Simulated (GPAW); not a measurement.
The O K edge of atom 3 in NaHO (P2_1), with 1 H at 0.97 Å, 3 Na at 2.30 to 2.38 Å and 2 Na at 2.46 to 2.49 Å (6-fold, site symmetry 1), was computed in 2 ways: full core hole (charged cell) and no core hole. Program and functional: GPAW, LDA, Gaussian full width 0.9 eV up to 4 eV, rising linearly to 3.5 eV at 25 eV; cells of 6 and 24 atoms (the run without a hole in the smaller).

Each run is counted from its own lowest empty level or Fermi level and scaled to a mean of 1 over its first 20 eV.

```csv
E (eV),run 1,run 2
-2.0,0.00,0.00
-1.5,0.00,0.00
-1.0,0.00,0.00
-0.5,0.01,0.00
0.0,0.05,0.01
0.5,0.23,0.06
1.0,0.59,0.16
1.5,0.88,0.26
2.0,0.67,0.39
2.5,1.10,0.61
3.0,1.65,0.69
3.5,1.94,0.80
4.0,2.36,1.28
4.5,2.09,1.25
5.0,2.05,1.12
5.5,2.20,1.46
6.0,2.04,2.04
6.5,1.62,2.39
7.0,1.22,2.45
7.5,0.91,2.22
8.0,0.71,1.77
8.5,0.59,1.33
9.0,0.53,1.05
9.5,0.51,0.91
10.0,0.53,0.89
10.5,0.61,0.90
11.0,0.67,0.88
11.5,0.72,0.85
12.0,0.79,0.88
12.5,0.88,0.96
13.0,0.95,1.02
13.5,0.94,1.02
14.0,0.86,0.97
14.5,0.76,0.90
15.0,0.69,0.84
15.5,0.66,0.80
16.0,0.64,0.76
16.5,0.64,0.71
17.0,0.66,0.68
17.5,0.71,0.68
18.0,0.79,0.72
18.5,0.89,0.79
19.0,0.99,0.89
19.5,1.06,0.98
20.0,1.08,1.06
20.5,1.07,1.10
21.0,1.03,1.11
21.5,0.97,1.09
22.0,0.91,1.05
22.5,0.86,1.01
23.0,0.82,0.97
23.5,0.80,0.94
24.0,0.78,0.93
24.5,0.76,0.91
25.0,0.73,0.89
25.5,0.70,0.86
26.0,0.66,0.82
26.5,0.61,0.77
27.0,0.57,0.71
27.5,0.53,0.65
28.0,0.51,0.60
28.5,0.49,0.57
29.0,0.50,0.55
29.5,0.51,0.55
30.0,0.53,0.56
30.5,0.56,0.59
31.0,0.59,0.61
31.5,0.60,0.64
32.0,0.61,0.66
```

Which run is which?

Run 1: full core hole (charged cell) (area from −2 to 6 eV 8.4, main maxima 1.5 eV (0.88), 4.0 eV (2.36), 5.5 eV (2.20), 13.2 eV (0.96) and 20.1 eV (1.09)). Run 2: no core hole (area from −2 to 6 eV 4.5, main maxima 4.2 eV (1.34), 6.9 eV (2.46), 13.2 eV (1.03) and 20.9 eV (1.11)). With each curve scaled to its own mean, the area from −2 to 6 eV with the hole is 8.4 against 4.5, and the centre of weight from −1 to 20 eV moves by -1.0 eV: the hole pulls the absorber's empty states down.

Measured cost of the runs behind these results (GPAW, LDA, NaHO, cutoff 500 eV), all on 4 MPI ranks of Arm Neoverse V2, shared host:

| run | atoms | k-mesh | spectrum's k-mesh | empty bands | core hole | wall time |
| --- | --- | --- | --- | --- | --- | --- |
| SCF | 6 | 8×7×5 | – | – | – | 20 s |
| core-level spectrum | 6 | 8×7×5 | 6×6×4 | 38 | – | 2.3 min |
| core-level spectrum | 24 | 3×3×3 | 4×4×3 | 141 | FCH | 4.6 min |

[Banner, clock and machine lines of the logs are left out without a mark of their own.]

[Logs are printed without paths, hosts, clocks, repeated set-up lines and the standing remarks that a program may print on its own settings, such as how far it seeks lower states.]

[Hosts, paths, dates, database ids (printed as entryN), source tags and the programs' standing remarks are cut or masked in the printed files.]

[Lists of maxima count a maximum above −3 eV only where it reaches 4 % of the highest in the window and stands out from its surroundings by 2 % of it (1.5 % where it reaches 55 %); shoulders and weaker maxima are passed over, and of the rest the first, up to two pre-edge ones and the few strongest are named.]
